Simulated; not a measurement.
# ScHg/ScPt superlattice along [001] (48 atoms): cheaper and dearer calculations compared, part 2 of 3

One fixed geometry of ScHg/ScPt superlattice along [001] (48 atoms) is solved on a ladder of settings. A setting counts as converged where the r.m.s. difference of forces stays under 1 % of the r.m.s. force.

Kohn-Sham DFT, PBE, PAW (set soft_2, large core), plane waves.

The cell: 24 Sc, 16 Hg and 8 Pt. The host structure and its lattice constant were typed by rule, without a check against the phase diagram. Spin–orbit coupling is left out.

So far. Step 3 (Cutoff 600 eV): Forces differ from the reference by 0.053 meV/Å r.m.s., 0.030 % of their size, well within a tolerance of 1 %; the energy by -1.3 meV/atom. It took 3.6 min and 12 cycles; the reference's time can't be set against it, since the two runs asked for unlike analyses. Step 4 (Functional revPBE): Forces differ from the reference by 6.9 meV/Å r.m.s., 4.0 % of their size; the pressure by +2.2 GPa.

## 5. Support functions medium

The cell is solved in localised support functions. The level medium gives here a grid of 48×48×48 points and a radius of 4.04 Å.

This step: Kohn-Sham DFT, PBE, PAW (set soft_2, large core), localised support functions (medium).

input.yaml reads:

```yaml
crystal:
  lattice:
    - [9.54594, 0.0, 0.0]
    - [0.0, 9.54594, 0.0]
    - [0.0, 0.0, 10.31063]
  atoms:
    [... the 48 atom lines of step 2 ...]
kpoints:
  mp_grid: { grid: [2, 2, 2] }
hamiltonian:
  xc: pbe
  pseudopotentials: { kind: paw, core: large }
scf:
  occupations: { method: cold, width: 0.15 }
  eigensolver: { kind: { support_functions: { accuracy: medium } } }
  max_iter: 150
output:
  forces: true
  stress: true
```

Launch:

```console
> dft run input.yaml --threads 4 --pin off --max-ram 8192MiB --backend cpu --events-out ev --progress --plain --runs-dir out
```

Numbers of over 12 decimals in the logs are rounded to 6 here.

Log:

```text
Warning: scf.eigensolver.kind.support_functions: disabling space-group detection — the functions' gradient is summed over unrotated k-points, so no spatial operation reduces the k-mesh or symmetrises the density; time reversal is kept, so that k and −k are solved as one point where they differ and the mesh holds both, and exact exchange and, on two spinor components, a DFT+U term hold to it where the run has them: [...]
settings of this run that can trade accuracy for cost: scf.eigensolver.kind.support_functions [...]
[...]
Crystal: 48 atoms, lattice volume = 939.556 Å³
Basis set: ecut = 420 eV, 18403 PW (Γ), exchange–correlation on 128×128×144 points (8 copies of the dense FFT grid, shifted against one another)
Bands: 360, of which v1, the nominal top of the filled ones, is band 300 counted from 1 (299 counted from 0)
Symmetry: 1 space group operations
k-points: 8
[...]
Eigensolver: Support functions (medium, 48×48×48 points, laid for a spacing of at most 0.220337 Å, radius 4.037024 Å, 1 species' potentials softened for the grid, 3 wholly corrected for its errors in the mean over positions, 3 with the egg-box correction, energy correction by stochastic trace)
[...]
SCF iter   1: F=—  HF=-327707.522577 eV  |F-HF|=—  |Δ(HF+E_count)|=         —  Δρ=3.29e-1  dr2=4.19e3  ethr=1.00e-1
[...]
SCF iter  32: F=—  HF=-327617.225310 eV  |F-HF|=—  |Δ(HF+E_count)|=   2.22e-3  S|Δr|=    0.00e0  Δρ=1.08e-5  dr2=2.55e-6  ethr=3.58e-11  κ⁻¹=1.4e-6(r=7)
SCF iter  33: F=-327617.227402 eV  HF=-327617.227403 eV  |F-HF|=7.88e-7  |Δ(HF+E_count)|=   2.09e-3  S|Δr|=    0.00e0  Δρ=6.47e-6  dr2=9.08e-7  ethr=3.58e-11
SCF 1 converged in 33 iterations: F = -327617.311105 eV  dr2 = 9.08e-7
[...]
SCF converged after 33 iterations
[...]
Free energy (F): -327617.311105 eV
[...]
Internal energy: -327617.294756 eV  (E = F + TS)
E sigma→0 (E₀):  -327617.305655 eV
Entropy (-TS):   -0.016348 eV (-0.341 meV/atom)
Fermi energy:    14.391060 eV
[...]
Σ components = -327617.311105   (vs F -327617.311105, Δ=0.00e0)
--- Forces (eV/Å), atoms counted from 1 ---
  atom   1  Sc    -0.10358433     0.04945066    -0.54809509
  atom   2  Hg     0.11300848     0.02304060     0.08640845
  atom   3  Sc     0.13173256     0.01977743     0.04392199
  atom   4  Hg    -0.19470962    -0.02418767     0.11891838
[...]
atom  48  Pt    -0.08964188     0.05285613    -0.07592480
  max |Σ_I F_I| component: 8.41e-3 eV/Å
--- Stress (GPa, compression-positive) ---
        4.065607       0.000667       0.005465
        0.000667       4.043412      -0.008075
        0.005465      -0.008075       5.144262
  P = ⅓ Tr σ = 4.4178 GPa (44.178 kbar)
--- Band table (eV; the first three rows and the last of 8) ---
[...]
guard bands above this table: 45 of the run's 360 bands (output.publish_guard_bands: true publishes all)
[...]
```

Wall time 5.8 min (4 threads of Intel Xeon Platinum 8259CL at 2.50GHz (Skylake/Cascade Lake), shared host); peak memory 2.3 GiB; 21 min of CPU time.

The program notes that the band table was not solved further than the SCF left it and it switched symmetry off.

Keys that differ from the reference: support_functions.accuracy = "medium" and scf.max_iter = 150.

Forces differ from the reference by 0.62 meV/Å r.m.s., 0.36 % of their size, within a tolerance of 1 %; the energy by -1.6 meV/atom. It took 5.8 min and 33 cycles; the reference's time can't be set against it, since the two runs asked for unlike analyses.

## 6. Cutoff 350 eV

A lower cutoff means fewer plane waves; the question is what that does to the forces. It goes from 420 to 350 eV.

This step: Kohn-Sham DFT, PBE, PAW (set soft_2, large core), plane waves.

input.yaml, the sections that differ from step 5:

```yaml
scf:
  occupations: { method: cold, width: 0.15 }
output:
  forces: true
  stress: true
  populations: true
  dos:
    method: { smearing: { sigma: 0.1 } }
    de: 0.1
    projected:
      site_lists:
        Hg: [Hg]
        Pt: [Pt]
        Sc: [Sc]
        ScHg: [0, 1, 2, 3, 6, 7, 8, 9, 12, 13, 14, 15, 18, 19, 20, 21, 24, 25, 26, 27, 30, 31, 32, 33, 36, 37, 38, 39, 42, 43, 44, 45]
        ScPt: [4, 5, 10, 11, 16, 17, 22, 23, 28, 29, 34, 35, 40, 41, 46, 47]
  eigenvalues: true
basis:
  ecutwfc: "350 eV"
# crystal, kpoints, hamiltonian: as in step 5
```

Log:

```text
Warning: basis.ecutwfc = 350 eV is below the records' recommended 420 eV, and the density's cutoff is lower with it unless basis.ecutrho_ratio is high enough to keep the records' density cutoff: compare with a run at a higher cutoff
[...]
Crystal: 48 atoms, lattice volume = 939.556 Å³
Basis set: ecut = 350 eV, 14015 PW (Γ), exchange–correlation on 120×120×128 points (8 copies of the dense FFT grid, shifted against one another)
Bands: 360, of which v1, the nominal top of the filled ones, is band 300 counted from 1 (299 counted from 0)
Symmetry: 1 space group operations
[...]
k-points: 8
[...]
SCF iter   1: F=—  HF=-327765.307485 eV  |F-HF|=—  |Δ(HF+E_count)|=         —  Δρ=3.07e-1  dr2=4.01e3  ethr=3.10e-3  ⟨swp⟩=5.0  Hψ=9855  notcnv=0
[...]
SCF iter  11: F=—  HF=-327617.114260 eV  |F-HF|=—  |Δ(HF+E_count)|=   2.15e-8  S|Δr|=    0.00e0  Δρ=3.17e-6  dr2=1.61e-7  ethr=3.49e-10  ⟨swp⟩=2.9  Hψ=3663  notcnv=0  defer=269
SCF iter  12: F=-327617.114260 eV  HF=-327617.114260 eV  |F-HF|=7.80e-9  |Δ(HF+E_count)|=   9.66e-9  S|Δr|=    0.00e0  Δρ=8.51e-7  dr2=1.21e-8  ethr=1.67e-11  ⟨swp⟩=12.5  Hψ=12182  notcnv=0
SCF 1 converged in 12 iterations: F = -327617.114260 eV  dr2 = 1.21e-8
[...]
SCF converged after 12 iterations
[...]
Free energy (F): -327617.114260 eV
[...]
Internal energy: -327617.095518 eV  (E = F + TS)
E sigma→0 (E₀):  -327617.108013 eV
Entropy (-TS):   -0.018742 eV (-0.390 meV/atom)
Fermi energy:    14.390292 eV
[...]
Σ components = -327617.114260   (vs F -327617.114260, Δ=0.00e0)
--- Forces (eV/Å), atoms counted from 1 ---
  atom   1  Sc    -0.10285960     0.04936289    -0.54882385
  atom   2  Hg     0.11207625     0.02281350     0.08748669
  atom   3  Sc     0.13109193     0.01953880     0.04492494
  atom   4  Hg    -0.19520305    -0.02423468     0.11842805
[...]
atom  48  Pt    -0.08943827     0.05327596    -0.07514109
  max |Σ_I F_I| component: 3.16e-6 eV/Å
--- Stress (GPa, compression-positive) ---
        4.050644       0.000378       0.007318
        0.000378       4.029036      -0.006431
        0.007318      -0.006431       5.134301
  P = ⅓ Tr σ = 4.4047 GPa (44.047 kbar)
--- Band table (eV; the first three rows and the last of 8) ---
[...]
--- Löwdin populations: 48 sites ---
  site symbol       q [e]
     0     Sc     10.9558
     1     Hg     11.1470
     2     Sc     11.2039
[...]
47     Pt     18.1197
  spilling = 0.019870 (of n_electrons = 600.000000)
```

The job ended after 83 s (4 threads; peak memory 5.5 GiB).

The program notes that the cutoff lies under the one recommended for these potentials.

Forces differ from the reference by 0.19 meV/Å r.m.s., 0.11 % of their size, well within a tolerance of 1 %; the energy by +2.5 meV/atom.

## 7. Small-core PAW

Another set of potentials is tried, to see how much of the result hangs on them. The valence count goes from 600 to 728 electrons, so the frozen core changes too.

This step: Kohn-Sham DFT, PBE, PAW (set soft_2), plane waves.

input.yaml: that of step 6 with these lines changed.

```diff
@@ -11,3 +11,3 @@
   xc: pbe
-  pseudopotentials: { kind: paw, core: large }
+  pseudopotentials: { kind: paw }
 scf:
@@ -29,3 +29 @@
   eigenvalues: true
-basis:
-  ecutwfc: "350 eV"
```

Log:

```text
[...]
Crystal: 48 atoms, lattice volume = 939.556 Å³
Basis set: ecut = 420 eV, 18403 PW (Γ), exchange–correlation on 128×128×144 points (8 copies of the dense FFT grid, shifted against one another)
Bands: 437, of which v1, the nominal top of the filled ones, is band 364 counted from 1 (363 counted from 0)
Symmetry: 1 space group operations
[...]
k-points: 8
[...]
SCF iter   1: F=—  HF=-372491.196789 eV  |F-HF|=—  |Δ(HF+E_count)|=         —  Δρ=4.48e-3  dr2=5.97e-1  ethr=1.77e-3  ⟨swp⟩=4.9  Hψ=10652  notcnv=0
[...]
SCF iter   6: F=—  HF=-372491.162386 eV  |F-HF|=—  |Δ(HF+E_count)|=   1.81e-3  S|Δr|=    0.00e0  Δρ=7.17e-6  dr2=9.40e-7  ethr=1.54e-9  ⟨swp⟩=2.2  Hψ=5208  notcnv=0
SCF iter   7: F=-372491.162386 eV  HF=-372491.162386 eV  |F-HF|=3.05e-8  |Δ(HF+E_count)|=   5.18e-9  S|Δr|=    0.00e0  Δρ=1.83e-6  dr2=5.80e-8  ethr=1.37e-11  ⟨swp⟩=8.1  Hψ=12258  notcnv=0
SCF 1 converged in 7 iterations: F = -372491.162386 eV  dr2 = 5.80e-8
[...]
SCF converged after 7 iterations
[...]
Free energy (F): -372491.162386 eV
[...]
Internal energy: -372491.143760 eV  (E = F + TS)
E sigma→0 (E₀):  -372491.156177 eV
Entropy (-TS):   -0.018626 eV (-0.388 meV/atom)
Fermi energy:    15.682226 eV
[...]
Σ components = -372491.162386   (vs F -372491.162386, Δ=0.00e0)
--- Forces (eV/Å), atoms counted from 1 ---
  atom   1  Sc    -0.10284364     0.04936201    -0.54986134
  atom   2  Hg     0.11195888     0.02271608     0.08687776
  atom   3  Sc     0.13106277     0.01950873     0.04494922
  atom   4  Hg    -0.19502012    -0.02422054     0.11891971
[...]
atom  48  Pt    -0.08915862     0.05282504    -0.07482557
  max |Σ_I F_I| component: 2.09e-5 eV/Å
--- Stress (GPa, compression-positive) ---
        4.062608       0.000397       0.007458
        0.000397       4.040977      -0.006402
        0.007458      -0.006402       5.147458
  P = ⅓ Tr σ = 4.4170 GPa (44.170 kbar)
--- Band table (eV; the first three rows and the last of 8) ---
[...]
--- Löwdin populations: 48 sites ---
  site symbol       q [e]
     0     Sc     10.9378
     1     Hg     19.1460
     2     Sc     11.1695
[...]
47     Pt     18.1158
  spilling = 0.017204 (of n_electrons = 728.000000)
```

Run time: 90 s. Hardware: 4 threads; peak memory 6 GiB; 5.6 min of CPU time.

Forces differ from the reference by 0.32 meV/Å r.m.s., 0.19 % of their size.

## 8. Accuracy high

The program's preset is set to high. The cutoff stays at 420 eV, so this doesn't test the plane-wave basis.

This step: Kohn-Sham DFT, PBE, PAW (set soft_2, large core), plane waves.

input.yaml: that of step 7 with these lines changed.

```diff
@@ -11,3 +11,3 @@
   xc: pbe
-  pseudopotentials: { kind: paw }
+  pseudopotentials: { kind: paw, core: large }
 scf:
@@ -19,3 +19,3 @@
   dos:
-    method: { smearing: { sigma: 0.1 } }
+    method: { smearing: { sigma: 0.08 } }
     de: 0.1
@@ -29 +29,2 @@
   eigenvalues: true
+accuracy: high
```

Log:

```text
[...]
Crystal: 48 atoms, lattice volume = 939.556 Å³
Basis set: ecut = 420 eV, 18403 PW (Γ), exchange–correlation on 144×144×160 points (8 copies of the dense FFT grid, shifted against one another)
Bands: 360, of which v1, the nominal top of the filled ones, is band 300 counted from 1 (299 counted from 0)
Symmetry: 1 space group operations
[...]
k-points: 8
[...]
SCF iter   1: F=—  HF=-327765.395044 eV  |F-HF|=—  |Δ(HF+E_count)|=         —  Δρ=3.07e-1  dr2=4.01e3  ethr=3.10e-3  ⟨swp⟩=5.0  Hψ=9903  notcnv=0
[...]
SCF iter  13: F=—  HF=-327617.232385 eV  |F-HF|=—  |Δ(HF+E_count)|=  3.49e-10  S|Δr|=    0.00e0  Δρ=2.19e-7  dr2=6.86e-10  ethr=1.78e-12  ⟨swp⟩=2.4  Hψ=4020  notcnv=0
SCF iter  14: F=-327617.232385 eV  HF=-327617.232385 eV  |F-HF|=1.16e-10  |Δ(HF+E_count)|=  5.82e-11  S|Δr|=    0.00e0  Δρ=5.46e-8  dr2=3.56e-11  ethr=1.00e-12  ⟨swp⟩=3.0  Hψ=7663  notcnv=0
SCF 1 converged in 14 iterations: F = -327617.232385 eV  dr2 = 3.56e-11
[...]
SCF converged after 14 iterations
[...]
Free energy (F): -327617.232385 eV
[...]
Internal energy: -327617.213554 eV  (E = F + TS)
E sigma→0 (E₀):  -327617.226108 eV
Entropy (-TS):   -0.018831 eV (-0.392 meV/atom)
Fermi energy:    14.390008 eV
[...]
Σ components = -327617.232385   (vs F -327617.232385, Δ=0.00e0)
--- Forces (eV/Å), atoms counted from 1 ---
  atom   1  Sc    -0.10288165     0.04933572    -0.54913250
  atom   2  Hg     0.11210869     0.02285780     0.08747544
  atom   3  Sc     0.13104219     0.01951199     0.04491732
  atom   4  Hg    -0.19522674    -0.02425418     0.11831612
[...]
atom  48  Pt    -0.08927028     0.05291845    -0.07484360
  max |Σ_I F_I| component: 1.00e-6 eV/Å
--- Stress (GPa, compression-positive) ---
        4.047896       0.000403       0.007338
        0.000403       4.026268      -0.006419
        0.007338      -0.006419       5.126999
  P = ⅓ Tr σ = 4.4004 GPa (44.004 kbar)
--- Band table (eV; the first three rows and the last of 8) ---
[...]
--- Löwdin populations: 48 sites ---
  site symbol       q [e]
     0     Sc     10.9558
     1     Hg     11.1470
     2     Sc     11.2038
[...]
47     Pt     18.1192
  spilling = 0.019876 (of n_electrons = 600.000000)
```

Run time: 1.8 min. Hardware: 4 threads; peak memory 6.4 GiB.

Forces differ from the reference by 0.003 meV/Å r.m.s., 0.0018 % of their size.

## 9. Dispersion D4

Semilocal functionals miss long-range dispersion, so a term for it is added. Such a term doesn't depend on the density, so the levels stay.

This step: Kohn-Sham DFT, PBE+D4, PAW (set soft_2, large core), plane waves.

input.yaml: that of step 8 with these lines changed.

```diff
@@ -12,2 +12,3 @@
   pseudopotentials: { kind: paw, core: large }
+  dispersion: d4
 scf:
@@ -19,3 +20,3 @@
   dos:
-    method: { smearing: { sigma: 0.08 } }
+    method: { smearing: { sigma: 0.1 } }
     de: 0.1
@@ -29,2 +30 @@
   eigenvalues: true
-accuracy: high
```

Log:

```text
[...]
Crystal: 48 atoms, lattice volume = 939.556 Å³
Basis set: ecut = 420 eV, 18403 PW (Γ), exchange–correlation on 128×128×144 points (8 copies of the dense FFT grid, shifted against one another)
Bands: 360, of which v1, the nominal top of the filled ones, is band 300 counted from 1 (299 counted from 0)
Symmetry: 1 space group operations
[...]
k-points: 8
[...]
SCF iter   1: F=—  HF=-327786.965831 eV  |F-HF|=—  |Δ(HF+E_count)|=         —  Δρ=3.07e-1  dr2=4.01e3  ethr=3.10e-3  ⟨swp⟩=4.9  Hψ=9897  notcnv=0
[...]
SCF iter  11: F=—  HF=-327638.802901 eV  |F-HF|=—  |Δ(HF+E_count)|=   1.69e-9  S|Δr|=    0.00e0  Δρ=2.74e-6  dr2=1.11e-7  ethr=2.89e-10  ⟨swp⟩=2.6  Hψ=3407  notcnv=0  defer=270
SCF iter  12: F=-327638.802901 eV  HF=-327638.802901 eV  |F-HF|=6.05e-9  |Δ(HF+E_count)|=   6.87e-9  S|Δr|=    0.00e0  Δρ=8.03e-7  dr2=9.51e-9  ethr=1.67e-11  ⟨swp⟩=12.6  Hψ=12405  notcnv=0
SCF 1 converged in 12 iterations: F = -327638.802901 eV  dr2 = 9.51e-9
[...]
SCF converged after 12 iterations
[...]
Free energy (F): -327638.802901 eV
[...]
Internal energy: -327638.784070 eV  (E = F + TS)
E sigma→0 (E₀):  -327638.796624 eV
Entropy (-TS):   -0.018831 eV (-0.392 meV/atom)
Fermi energy:    14.390009 eV
[...]
Σ components = -327638.802901   (vs F -327638.802901, Δ=0.00e0)
--- Forces (eV/Å), atoms counted from 1 ---
  atom   1  Sc    -0.10306068     0.04964013    -0.55625710
  atom   2  Hg     0.11131918     0.02326157     0.07408160
  atom   3  Sc     0.13033880     0.02009784     0.04438224
  atom   4  Hg    -0.19428548    -0.02249932     0.13155458
[...]
atom  48  Pt    -0.08859086     0.05257234    -0.07423940
  max |Σ_I F_I| component: 1.34e-5 eV/Å
--- Stress (GPa, compression-positive) ---
        0.486690       0.000383       0.007262
        0.000383       0.465021      -0.006430
        0.007262      -0.006430       1.581233
  P = ⅓ Tr σ = 0.8443 GPa (8.443 kbar)
--- Band table (eV; the first three rows and the last of 8) ---
[...]
--- Löwdin populations: 48 sites ---
  site symbol       q [e]
     0     Sc     10.9558
     1     Hg     11.1470
     2     Sc     11.2038
[...]
47     Pt     18.1193
  spilling = 0.019876 (of n_electrons = 600.000000)
```

Wall time 95 s (4 threads); peak memory 6.4 GiB.

Forces differ from the reference by 5.2 meV/Å r.m.s., 3.0 % of their size; the pressure by -3.6 GPa.

## 10. Γ point alone

Dropping to Γ tests how far the cell itself samples the zone.

This step: Kohn-Sham DFT, PBE, PAW (set soft_2, large core), plane waves.

input.yaml: that of step 9 with these lines changed.

```diff
@@ -8,3 +8,3 @@
 kpoints:
-  mp_grid: { grid: [2, 2, 2] }
+  mp_grid: { grid: [1, 1, 1] }
 hamiltonian:
@@ -12,3 +12,2 @@
   pseudopotentials: { kind: paw, core: large }
-  dispersion: d4
 scf:
@@ -20,3 +19,3 @@
   dos:
-    method: { smearing: { sigma: 0.1 } }
+    method: { smearing: { sigma: 0.08 } }
     de: 0.1
```

Log:

```text
[...]
Crystal: 48 atoms, lattice volume = 939.556 Å³
Basis set: ecut = 420 eV, 18403 PW (Γ), exchange–correlation on 128×128×144 points (8 copies of the dense FFT grid, shifted against one another)
Bands: 360, of which v1, the nominal top of the filled ones, is band 300 counted from 1 (299 counted from 0)
Symmetry: 1 space group operations
[...]
k-points: 1
[...]
SCF iter   1: F=—  HF=-327765.187788 eV  |F-HF|=—  |Δ(HF+E_count)|=         —  Δρ=3.10e-1  dr2=4.25e3  ethr=3.10e-3  ⟨swp⟩=5.0  Hψ=1382  notcnv=0
[...]
SCF iter  13: F=-327610.650718 eV  HF=-327610.650718 eV  |F-HF|=1.58e-8  |Δ(HF+E_count)|=  7.57e-10  S|Δr|=    0.00e0  Δρ=1.31e-6  dr2=2.29e-8  ethr=1.67e-11  ⟨swp⟩=12.0  Hψ=1837  notcnv=0
SCF 1 converged in 13 iterations: F = -327610.650718 eV  dr2 = 2.29e-8
[...]
SCF converged after 13 iterations
[...]
Free energy (F): -327610.650718 eV
[...]
Internal energy: -327610.213963 eV  (E = F + TS)
E sigma→0 (E₀):  -327610.505133 eV
Entropy (-TS):   -0.436755 eV (-9.099 meV/atom)
Fermi energy:    14.365545 eV
[...]
--- Forces (eV/Å), atoms counted from 1 ---
  atom   1  Sc    -0.08567243     0.04255249    -1.18854748
  atom   2  Hg     0.02272852    -0.04693793     0.38853436
  atom   3  Sc     0.11880962     0.01330493     0.02519524
  atom   4  Hg    -0.06273430    -0.03250785    -0.20684330
  atom   5  Sc     0.14182493    -0.08752403     1.13751159
  atom   6  Pt    -0.12249568    -0.03034014    -0.04569887
  atom   7  Sc     0.03003616     0.09932965    -1.17217919
  atom   8  Hg    -0.07237763     0.07131304     0.37213009
  atom   9  Sc     0.07168620    -0.04682704    -0.00894181
  atom  10  Hg    -0.15995800     0.03907935    -0.44076097
  atom  11  Sc     0.05320755    -0.19417836     1.29117885
  atom  12  Pt    -0.04588248     0.03108728    -0.09111344
  atom  13  Sc     0.00388261    -0.08828180    -1.13860533
  atom  14  Hg     0.13367504     0.03425771     0.32319208
[...]
atom  47  Sc     0.00631399    -0.04979251     0.99985024
  atom  48  Pt    -0.10512250     0.07189334    -0.03682662
  max |Σ_I F_I| component: 1.11e-5 eV/Å
--- Stress (GPa, compression-positive) ---
        5.620449      -0.000415       0.025334
       -0.000415       5.584671      -0.005711
        0.025334      -0.005711       3.871271
  P = ⅓ Tr σ = 5.0255 GPa (50.255 kbar)
--- Band table (eV) ---
[...]
--- Löwdin populations: 48 sites ---
  site symbol       q [e]
     0     Sc     10.9131
     1     Hg     11.1342
     2     Sc     11.1422
[...]
47     Pt     18.0919
  spilling = 0.022693 (of n_electrons = 600.000000)
```

Wall time 12 s (4 threads); peak memory 1.4 GiB; 44 s of CPU time.

Forces differ from the reference by 241 meV/Å r.m.s., 139 % of their size, far over a tolerance of 1 %; the energy by +137 meV/atom and the pressure by +0.63 GPa. The setting is coarser than the default on purpose.

[end of part 2 of 3]

[Logs are printed without paths, hosts, clocks, repeated set-up lines and the standing remarks that a program may print on its own settings, such as how far it seeks lower states.]

[Hosts, paths, dates, database ids (printed as entryN), source tags and the programs' standing remarks are cut or masked in the printed files.]
